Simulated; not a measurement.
# InAs (F-43m): phonons up a ladder of methods

Which level is worth its cost for the vibrations of InAs (F-43m)?

Calculated with an electronic-structure code; DFT PBEsol, scalar-relativistic, plane waves, PAW; PAW set soft_1, in the first sound run; inputs show where later runs differ.

The database entry behind the starting cell differs from later determinations by our own check (about 0.4 % short), so it need not match the best structure at ambient conditions.

**1. Set-up**

Symmetry: F-43m, No. 216, cubic system. The conventional cell has a = 6.036 Å, b = 6.036 Å, c = 6.036 Å, α = 90.00°, β = 90.00°, γ = 90.00°. In has 4 As at 2.61 Å nearest. As has 4 In at 2.61 Å nearest. Farther neighbours are not listed.

As a file:

```cif
data_structure
_symmetry_space_group_name_H-M 'P 1'
_symmetry_Int_Tables_number 1
_cell_length_a 4.2681
_cell_length_b 4.2681
_cell_length_c 4.2681
_cell_angle_alpha 60.000
_cell_angle_beta 60.000
_cell_angle_gamma 60.000
_cell_volume 54.98
loop_
_atom_site_label
_atom_site_type_symbol
_atom_site_fract_x
_atom_site_fract_y
_atom_site_fract_z
_atom_site_occupancy
In1 In 0.00000 0.00000 0.00000 1
As2 As 0.25000 0.25000 0.25000 1
```

**2. Bringing the structure to rest**

Harmonic phonons are second derivatives at a point where the forces vanish, and they are wanted at zero stress, so atoms and cell are relaxed first.

input.yaml reads:

```yaml
crystal:
  lattice:
    - [0.0, 3.018, 3.018]
    - [3.018, 0.0, 3.018]
    - [3.018, 3.018, 0.0]
  atoms:
    - { symbol: In, position: [0.0, 0.0, 0.0] }
    - { symbol: As, position: [0.25, 0.25, 0.25] }
kpoints:
  mp_grid: { grid: [12, 12, 12] }
hamiltonian:
  xc: pbesol
  pseudopotentials: { kind: paw, paw: { folder: soft_1 }, xc_functional: pbe }
scf:
  occupations: { method: gaussian, width: 0.1 }
output:
  forces: true
  stress: true
  eigenvalues: true
  write_density: true
  write_potential: true
  elf: true
  volumetric_format: npy
relax:
  adjacent_minimum: "off"
  f_tol: 0.005
  max_steps: 80
  cell: { stress_tol: 0.05 }
```

Launch:

```console
> dft run input.yaml --threads 4 --pin off --max-ram 16384MiB --backend cpu --events-out ev --progress --plain --runs-dir out
```

Numbers of over 12 decimals in the logs are rounded to 6 here.

Output:

```text
Engine: dft, aarch64-unknown-linux-gnu
Pseudopotentials: kind: paw
Pseudopotential: In, paw, valence charge 13, recommended cutoff 420 eV (normal), soft_1/In.paw
Pseudopotential: As, paw, valence charge 15, recommended cutoff 420 eV (normal), soft_1/As.paw
Functional definition: PBEsol
  exchange = pbesol_x
  correlation = pbesol_c
Crystal: 2 atoms, lattice volume = 54.978 Å³
Basis set: ecut = 420 eV, 1067 PW (Γ), exchange–correlation on 60×60×60 points (8 copies of the dense FFT grid, shifted against one another)
Bands: 18, of which v1, the nominal top of the filled ones, is band 14 counted from 1 (13 counted from 0)
Symmetry: 24 space group operations
Space group: F-43m (ITA 216), of the structure as read, at distance tolerance 3.8e-5 Å
k-points: 72 of 1728 (time reversal used)
Non-local potential: In, projectors of the file, l = 0: 2, l = 1: 2, l = 2: 2, l = 3: 1
Non-local potential: As, projectors of the file, l = 0: 2, l = 1: 2, l = 2: 3, l = 3: 1
PAW form: soft (Blöchl's): semilocal exchange-correlation on the pseudo side does not see the compensation charge
PAW frozen core: In, regenerated for the run's functional, and the local potential with it (the file was generated under x = pbe(κ = 0.804, μ = 0.219515), c = pbe(β = 0.066725))
PAW frozen core: As, regenerated for the run's functional, and the local potential with it (the file was generated under x = pbe(κ = 0.804, μ = 0.219515), c = pbe(β = 0.066725))
PAW one-centre angular grid: In, 590 points (default); XC on 64 Gauss nodes
PAW one-centre angular grid: As, 590 points (default); XC on 64 Gauss nodes
Initial density: superposition of atomic densities (chi_scale 0.1, normalization cell, long waves kept (reshape's long-wave potential 0.00 eV rms))
Initial wavefunctions: pseudopotential atomic-orbital guess
Functional: x = pbesol(κ = 0.804, μ = 0.123457), c = pbesol(β = 0.046)
SCF iter   1: F=—  HF=-10338.982144 eV  |F-HF|=—  |Δ(HF+E_count)|=         —  Δρ=2.89e-2  dr2=3.69e-1  ethr=3.10e-3  ⟨swp⟩=6.0  Hψ=6477  notcnv=0
preconditioner: auto → none  [insulator: Δε(μ)=0.853 eV  Ē_g=14.704 eV  σ=0.100 eV  W_gap=0.80  n_scr=14 (ndim 8)  ℏωp=21.2 eV  f_vac=0.007  D(μ)=0.03/eV (n_scr^D=0)  ε∞_Penn≈3.1]
SCF iter   2: F=—  HF=-10338.903241 eV  |F-HF|=—  |Δ(HF+E_count)|=   7.89e-2  Δρ=1.32e-2  dr2=6.72e-2  ethr=1.32e-3  ⟨swp⟩=2.0  Hψ=2158  notcnv=0
SCF iter   3: F=—  HF=-10338.891992 eV  |F-HF|=—  |Δ(HF+E_count)|=   1.12e-2  Δρ=2.01e-3  dr2=5.05e-3  ethr=2.40e-4  ⟨swp⟩=3.0  Hψ=2233  notcnv=0
SCF iter   4: F=—  HF=-10338.890146 eV  |F-HF|=—  |Δ(HF+E_count)|=   1.85e-3  Δρ=6.24e-4  dr2=1.04e-4  ethr=1.80e-5  ⟨swp⟩=2.0  Hψ=2305  notcnv=0
SCF iter   5: F=—  HF=-10338.890172 eV  |F-HF|=—  |Δ(HF+E_count)|=   2.64e-5  Δρ=1.90e-4  dr2=7.11e-6  ethr=3.73e-7  ⟨swp⟩=3.0  Hψ=2305  notcnv=0
SCF iter   6: F=—  HF=-10338.890178 eV  |F-HF|=—  |Δ(HF+E_count)|=   5.63e-6  Δρ=1.61e-5  dr2=1.12e-7  ethr=2.54e-8  ⟨swp⟩=2.0  Hψ=1532  notcnv=0
SCF iter   7: F=-10338.890178 eV  HF=-10338.890178 eV  |F-HF|=1.64e-8  |Δ(HF+E_count)|=   6.81e-9  Δρ=4.96e-6  dr2=1.14e-8  ethr=3.57e-10  ⟨swp⟩=9.4  Hψ=9141  notcnv=0
SCF 1 converged in 7 iterations: F = -10338.890178 eV  dr2 = 1.14e-8
  greatest PAW one-centre occupation: 0.999 electrons in one spin orbital (limit 2), on the As atom at site 1 (counted from 0), in its partial waves of l = 2
relax step   1: F+E_penalty+E_count = -10338.89017784 eV  Δ(F+E_penalty+E_count) = +0.000e0 eV  max|allowed force component| = 1.081e-16 eV/Å  Δτ_max = 0.0000 Å  P = +1.506 GPa  Ω = 54.978 Å³  (7 SCF iters, dr2 threshold 1.00e-7 eV, accepted)
Crystal: 2 atoms, lattice volume = 56.868 Å³
Basis set: ecut = 420 eV, 1139 PW (Γ), exchange–correlation on 60×60×60 points (8 copies of the dense FFT grid, shifted against one another)
Initial density: handed on by an earlier stage of this run
Initial wavefunctions: those handed on with the density
iter 1 solved again at ethr=3.62e-6 eV; its pass at ethr=3.10e-3 eV (dr2=1.01e-3 eV) is discarded
SCF iter   1: F=—  HF=-10338.895825 eV  |F-HF|=—  |Δ(HF+E_count)|=         —  Δρ=1.13e-3  dr2=9.90e-4  ethr=3.62e-6  ⟨swp⟩=2.0  Hψ=8418  notcnv=0
preconditioner: auto → none  [insulator: Δε(μ)=0.685 eV  Ē_g=14.525 eV  σ=0.100 eV  W_gap=0.81  n_scr=14 (ndim 8)  ℏωp=20.9 eV  f_vac=0.104  D(μ)=0.03/eV (n_scr^D=0)  ε∞_Penn≈3.1]
SCF iter   2: F=—  HF=-10338.895717 eV  |F-HF|=—  |Δ(HF+E_count)|=   1.09e-4  Δρ=4.99e-4  dr2=1.31e-4  ethr=3.53e-6  ⟨swp⟩=2.0  Hψ=1549  notcnv=0
SCF iter   3: F=—  HF=-10338.895735 eV  |F-HF|=—  |Δ(HF+E_count)|=   1.80e-5  Δρ=1.61e-4  dr2=2.12e-5  ethr=4.67e-7  ⟨swp⟩=2.0  Hψ=2304  notcnv=0
SCF iter   4: F=—  HF=-10338.895735 eV  |F-HF|=—  |Δ(HF+E_count)|=   2.59e-7  Δρ=3.55e-5  dr2=4.43e-7  ethr=7.56e-8  ⟨swp⟩=2.0  Hψ=2305  notcnv=0
SCF iter   5: F=-10338.895735 eV  HF=-10338.895735 eV  |F-HF|=2.72e-8  |Δ(HF+E_count)|=   4.79e-7  Δρ=8.86e-6  dr2=2.53e-8  ethr=7.14e-10  ⟨swp⟩=9.6  Hψ=9373  notcnv=0
SCF 2 converged in 5 iterations: F = -10338.895735 eV  dr2 = 2.53e-8
relax step   2: F+E_penalty+E_count = -10338.89573540 eV  Δ(F+E_penalty+E_count) = -5.558e-3 eV  max|allowed force component| = 4.012e-17 eV/Å  Δτ_max = 0.0000 Å  P = -0.458 GPa  Ω = 56.868 Å³  energy of the carried Pulay correction = -2.512e-4 eV  (5 SCF iters, dr2 threshold 2.00e-7 eV, accepted)
Crystal: 2 atoms, lattice volume = 56.416 Å³
iter 1 solved again at ethr=2.34e-7 eV; its pass at ethr=3.10e-3 eV (dr2=6.56e-5 eV) is discarded
SCF iter   1: F=—  HF=-10338.896484 eV  |F-HF|=—  |Δ(HF+E_count)|=         —  Δρ=2.64e-4  dr2=5.28e-5  ethr=2.34e-7  ⟨swp⟩=2.0  Hψ=7522  notcnv=0
preconditioner: auto → none  [insulator: Δε(μ)=0.712 eV  Ē_g=14.556 eV  σ=0.100 eV  W_gap=0.80  n_scr=14 (ndim 8)  ℏωp=21.0 eV  f_vac=0.091  D(μ)=0.03/eV (n_scr^D=0)  ε∞_Penn≈3.1]
SCF iter   2: F=—  HF=-10338.896476 eV  |F-HF|=—  |Δ(HF+E_count)|=   7.53e-6  Δρ=1.16e-4  dr2=6.94e-6  ethr=1.89e-7  ⟨swp⟩=2.0  Hψ=1544  notcnv=0
SCF iter   3: F=—  HF=-10338.896477 eV  |F-HF|=—  |Δ(HF+E_count)|=   5.27e-7  Δρ=3.71e-5  dr2=1.13e-6  ethr=2.48e-8  ⟨swp⟩=2.0  Hψ=2304  notcnv=0
SCF iter   4: F=-10338.896477 eV  HF=-10338.896477 eV  |F-HF|=2.09e-8  |Δ(HF+E_count)|=   1.06e-7  Δρ=8.29e-6  dr2=2.28e-8  ethr=7.14e-10  ⟨swp⟩=10.1  Hψ=10190  notcnv=0
SCF 3 converged in 4 iterations: F = -10338.896477 eV  dr2 = 2.28e-8
  Residual-converged pass: ⟨swp⟩=1.0  Hψ=1594  notcnv=0  max |occ|·‖R‖ = 7.0e-9 eV (tolerance 1.0e-8 eV)  dr2=2.28e-8  dr2_onsite=3.77e-9  max |Δocc| = 1.3e-11
relax step   3: F+E_penalty+E_count = -10338.89647665 eV  Δ(F+E_penalty+E_count) = -7.413e-4 eV  max|allowed force component| = 2.067e-17 eV/Å  Δτ_max = 0.0000 Å  P = -0.022 GPa  Ω = 56.416 Å³  energy of the carried Pulay correction = -1.919e-4 eV  (4 SCF iters, dr2 threshold 2.00e-7 eV, accepted)
Initial wavefunctions: pseudopotential atomic-orbital guess (no wavefunctions were taken with the density)
iter 1 solved again at ethr=6.38e-8 eV; its pass at ethr=3.10e-3 eV (dr2=1.79e-5 eV) is discarded
SCF iter   1: F=—  HF=-10338.896661 eV  |F-HF|=—  |Δ(HF+E_count)|=         —  Δρ=6.03e-5  dr2=1.20e-7  ethr=6.38e-8  ⟨swp⟩=3.0  Hψ=10009  notcnv=0
preconditioner: auto → none  [insulator: Δε(μ)=0.711 eV  Ē_g=14.557 eV  σ=0.100 eV  W_gap=0.80  n_scr=14 (ndim 8)  ℏωp=21.0 eV  f_vac=0.092  D(μ)=0.03/eV (n_scr^D=0)  ε∞_Penn≈3.1]
SCF iter   2: F=—  HF=-10338.896673 eV  |F-HF|=—  |Δ(HF+E_count)|=   1.28e-5  Δρ=3.02e-5  dr2=3.41e-8  ethr=4.30e-10  ⟨swp⟩=2.0  Hψ=2257  notcnv=0
SCF iter   3: F=—  HF=-10338.896678 eV  |F-HF|=—  |Δ(HF+E_count)|=   4.56e-6  Δρ=4.84e-6  dr2=1.43e-9  ethr=1.22e-10  ⟨swp⟩=2.0  Hψ=1585  notcnv=0
SCF iter   4: F=—  HF=-10338.896678 eV  |F-HF|=—  |Δ(HF+E_count)|=   1.11e-7  Δρ=3.72e-7  dr2=4.50e-11  ethr=5.10e-12  ⟨swp⟩=2.0  Hψ=2305  notcnv=0
SCF iter   5: F=-10338.896678 eV  HF=-10338.896678 eV  |F-HF|=0.00e0  |Δ(HF+E_count)|=  1.76e-10  Δρ=1.58e-7  dr2=1.11e-11  ethr=1.00e-12  ⟨swp⟩=6.0  Hψ=5590  notcnv=0
SCF 4 converged in 5 iterations: F = -10338.896678 eV  dr2 = 1.11e-11
relax step   4: F+E_penalty+E_count = -10338.89667806 eV  Δ(F+E_penalty+E_count) = -2.014e-4 eV  max|allowed force component| = 3.119e-17 eV/Å  Δτ_max = 0.0000 Å  P = -0.021 GPa  Ω = 56.416 Å³  stress off target by 2.06e-2 GPa  SCF on the basis re-selected at this cell (its energy is not comparable with the rows above)  (5 SCF iters)
basis re-selected at this cell: Δ(F+E_penalty+E_count) = -2.014e-4 eV, ΔP = +0.001 GPa vs the last step (what re-selecting the basis moved, of the pressure what is left beyond the Pulay correction that the steps carried, after the strain that the cell walked since its last selection, with what the two solves' SCF thresholds leave and, on support functions, any second-order correction that the steps lacked; it is no m [...]
SCF converged after 5 iterations
Free energy (F): -10338.896678 eV
Harris-Foulkes:  -10338.896678 eV  (|F-HF|=0.00e0)
Internal energy: -10338.896525 eV  (E = F + TS)
E sigma→0 (E₀):  -10338.896601 eV
Entropy (-TS):   -0.000153 eV (-0.077 meV/atom)
Fermi energy:    7.330911 eV
--- Per-component energies (eV) ---
  E_band       = -326.964460
  E_kinetic    = 316.588755
  E_local      = -3506.445134  (includes V_loc(G=0)·N_el)
  E_nonlocal   = -63.451481
  E_hartree    = 1740.260986
  E_xc         = -211.376973
  E_vxc        = -163.006559  (∫ρ·V_xc dr)
  E_paw        = -6109.537308  (= ΣΔE_a)
  E_vpaw       = -391.172179  (= ΣTr[D̂ρ^β])
  E_aug_tail   = 0.000146  (compensation charges beyond the density's cutoff)
  E_ewald      = -2506.137849
  E_core_change = 1.202334  (= ΣΔE_core)
  E_smearing   = -0.000153  (= −TS)
  E_closure    = -0.000000  (closes the sum)
  Σ components = -10338.896678   (vs F -10338.896678, Δ=0.00e0)
--- Forces (eV/Å), atoms counted from 1 ---
  atom   1  In    -0.00000000    -0.00000000    -0.00000000
  atom   2  As    -0.00000000     0.00000000     0.00000000
  max |Σ_I F_I| component: 5.79e-17 eV/Å
--- Stress (GPa, compression-positive) ---
       -0.020587       0.000000       0.000000
        0.000000      -0.020587       0.000000
        0.000000       0.000000      -0.020587
  P = ⅓ Tr σ = -0.0206 GPa (-0.206 kbar)
--- Band table (eV; the first three rows and the last of 72) ---
  k-point 0: bands = [... 10 lower, -4.4917, 6.8797, 7.2703, 7.2703, 7.2703, 11.1291, 11.1291, 11.1291]
  k-point 1: bands = [... 10 lower, -4.4212, 5.9264, 7.1811, 7.1811, 7.9810, 11.1431, 11.2616, 11.2616]
  k-point 2: bands = [... 10 lower, -4.2177, 4.7308, 6.9644, 6.9644, 8.3953, 11.4818, 11.5647, 11.5647]
  k-point 71: bands = [... 10 lower, -2.5038, 1.6237, 4.3733, 4.4569, 11.3649, 11.4769, 12.1443, 13.2472]
--- Relaxed structure (3 steps of the walk, 3 accepted, 1 SCFs on fresh bases) ---
  F+E_penalty+E_count = -10338.89667806 eV   max|allowed force component| = 3.119e-17 eV/Å   (the final SCF, on the basis selected at the relaxed cell)
  cell:  # Å, volume = 56.4158 Å³
    - [0, 3.044086, 3.044086]
    - [3.044086, 0, 3.044086]
    - [3.044086, 3.044086, 0]
  atoms:
    - { symbol: In, position: [0, 0, 0] }
    - { symbol: As, position: [0.250000, 0.250000, 0.250000] }
```

Wall time 8.6 s (4 threads of Arm Neoverse V1, shared host); peak memory 0.44 GiB; 32 s of CPU time.

Step by step:

```tsv
step	energy less that of the first step (eV)	largest force component (eV/Å)	pressure (GPa)	volume (Å³)
1	0.0000	0.0000	1.51	54.98
2	-0.0056	0.0000	-0.46	56.87
3	-0.0063	0.0000	-0.02	56.42
4*	-0.0065	0.0000	-0.02	56.42
```

Relaxation steps marked * repeat the geometry before them on a plane-wave basis chosen anew for their cell, so energy and pressure can jump there.

The run keeps the 24 symmetry operations that it works with, so distortions that break them were not tested.

```tsv
conventional cell, symmetrised	before	after	change
a (Å)	6.036	6.088	+0.9 %
b (Å)	6.036	6.088	+0.9 %
c (Å)	6.036	6.088	+0.9 %
volume (Å³/atom)	27.49	28.21	+2.6 %
```

The relaxed structure:

```xyz
2
Lattice="0.0000 3.0441 3.0441 3.0441 0.0000 3.0441 3.0441 3.0441 0.0000" Properties=species:S:1:pos:R:3 pbc="T T T"
In    0.0000    0.0000    0.0000
As    1.5220    1.5220    1.5220
```

Numbers from this step:

- pressure: -0.02059 GPa
- volume per atom: 28.21 Å³
- gap on the k-mesh: 0 eV

ELF in the ac plane of a cell with a along [110], b along [-110] and c along [001] of the cube at fractional y = 0.500, with atoms of In and As within 0.2 Å of it. It is the smooth field of the valence electrons, not physical close to the nuclei.

Ten even steps from '_' (0.01) to '@' (0.72), each cell a mean:
```
--::..______________..----::..______________..--
________________________________________________
____________..______________________..__________
______....::::::..____________....::::::..______
____..::::----::::..________..::::----::::..____
____::------------::..______::------------::..__
..::::----....::----::....::::----....::----::..
++==----::______----==++++==----::______----==++
%%%%**--::____..--==##%%%%%%**--::____..--==##%%
%%@@@@++--::::::--##@@@@%%@@@@++--::::::--##@@@@
==##@@%%==------**@@@@++==##@@%%==------**@@@@++
..==%%@@**----==%%@@**::..==%%@@**----==%%@@**::
::++%%%%++::..--##%%##--::++%%%%++::..--##%%##--
**%%%%**--..__::++##%%##**%%%%**--..__::++##%%##
@@%%##==..______--**%%%%@@%%##==..______--**%%%%
##**==..________..--++####**==..________..--++##
```
Columns run along a (8.6 Å), rows up along c (6.1 Å), edges of the conventional cell, whose origin can differ from the input's. Atoms in or near the plane, at fractional coordinates: In at (0.75, 0.50), In at (0.25, 0.50), As at (0.50, 0.25), As at (0.00, 0.25).

Electrostatic potential energy in the ac plane of a cell with a along [110], b along [-110] and c along [001] of the cube at fractional y = 0.500, with atoms of In and As within 0.2 Å of it. With pseudopotentials it is smooth inside the atoms' cores, unlike the true potential.

Ten even steps from '0' (-30 eV) to '9' (12 eV), each cell a mean:
```
999999999999999999999999
999999999999999999999999
999999999999999999999999
999999999999999999999999
999988889999999988889999
999864357999999864357999
998620014899998620014899
998500002799998500002799
888510003788888510003788
567741126875567741126875
856876678757856876678757
985899898669985899898669
975899999659975899999659
657999999855657999999855
779999999987779999999987
999999999999999999999999
```
Columns run along a (8.6 Å; values clipped at the 3rd and 97th percentile), rows up along c (6.1 Å), edges of the conventional cell, whose origin can differ from the input's. Atoms in or near the plane, at fractional coordinates: In at (0.75, 0.50), In at (0.25, 0.50), As at (0.50, 0.25), As at (0.00, 0.25).

Valence density in the ac plane of a cell with a along [110], b along [-110] and c along [001] of the cube at fractional y = 0.500, with atoms of In and As within 0.2 Å of it. It is the smooth field of the valence electrons, not physical close to the nuclei.

Values in e/Å³, 9 rows by 16 columns, each cell a mean:
```
 0  0  0  0  0  0  0  0  0  0  0  0  0  0  0  0
 0  0  0  0  0  0  0  0  0  0  0  0  0  0  0  0
 0  0  0  0  0  0  0  0  0  0  0  0  0  0  0  0
 0  0  0  3  3  1  0  0  0  0  0  3  3  1  0  0
 0  0  1  6  8  2  0  0  0  0  1  6  8  2  0  0
 1  1  0  1  2  1  0  1  1  1  0  1  2  1  0  1
23  2  0  0  0  0  1 14 23  2  0  0  0  0  1 14
 4  1  0  0  0  0  0  3  4  1  0  0  0  0  0  3
 0  0  0  0  0  0  0  0  0  0  0  0  0  0  0  0
```
Columns run along a (8.6 Å), rows up along c (6.1 Å), edges of the conventional cell, whose origin can differ from the input's. Atoms in or near the plane, at fractional coordinates: In at (0.75, 0.50), In at (0.25, 0.50), As at (0.50, 0.25), As at (0.00, 0.25).

In this step the volume went from 27.49 to 28.21 Å³/atom.

**3. Relaxing to small forces for the phonons**

Phonons need a cell at rest on their own settings, so the relaxation is repeated with tight tolerances on forces and stress, using the mesh and the filling of the phonon run that follows.

input.yaml, the sections that differ from step 2:

```yaml
crystal:
  lattice:
    - [0.0, 3.0440858019, 3.0440858019]
    - [3.0440858019, 0.0, 3.0440858019]
    - [3.0440858019, 3.0440858019, 0.0]
  atoms:
    - { symbol: In, position: [0.0, 0.0, 0.0] }
    - { symbol: As, position: [0.25, 0.25, 0.25] }
scf:
  occupations: { method: methfessel_paxton, width: 0.2 }
output:
  forces: true
  stress: true
  eigenvalues: true
relax:
  adjacent_minimum: "off"
  f_tol: 0.001
  max_steps: 60
  cell: { stress_tol: 0.01 }
# kpoints, hamiltonian: as in step 2
```

Output:

```text
[...]
Crystal: 2 atoms, lattice volume = 56.416 Å³
Basis set: ecut = 420 eV, 1067 PW (Γ), exchange–correlation on 60×60×60 points (8 copies of the dense FFT grid, shifted against one another)
Bands: 18, of which v1, the nominal top of the filled ones, is band 14 counted from 1 (13 counted from 0)
Symmetry: 24 space group operations
[...]
k-points: 72 of 1728 (time reversal used)
[...]
k-point 71: bands = [... 10 lower, -2.4979, 1.6285, 4.3780, 4.4615, 11.3742, 11.4840, 12.1527, 13.2544]
--- Relaxed structure (2 steps of the walk, 2 accepted, 1 SCFs on fresh bases) ---
[...]
cell:  # Å, volume = 56.3854 Å³
    - [0, 3.043540, 3.043540]
    - [3.043540, 0, 3.043540]
    - [3.043540, 3.043540, 0]
  atoms:
    - { symbol: In, position: [0, 0, 0] }
    - { symbol: As, position: [0.25, 0.25, 0.25] }
[key lines of the parts left out:]
SCF converged after 4 iterations
Free energy (F): -10338.896389 eV
Fermi energy:    7.321092 eV
P = ⅓ Tr σ = 0.0080 GPa (0.080 kbar)
```

The job ended after 6.2 s (4 threads; peak memory 0.43 GiB).

Little changed from the start: no atom moved by 0.005 Å and no cell edge by 0.1 %.

This step gave:

```yaml
pressure: 0.008048 GPa
volume_per_atom: 28.19 Å³
```

The forces vanish by symmetry and the pressure is 0.008 GPa, within the tolerances set. The cell now holds 28.19 Å³/atom.

(Continued in part 2 of 3.)

[Logs are printed without paths, hosts, clocks, repeated set-up lines and the standing remarks that a program may print on its own settings, such as how far it seeks lower states.]

[Hosts, paths, dates, database ids (printed as entryN), source tags and the programs' standing remarks are cut or masked in the printed files.]
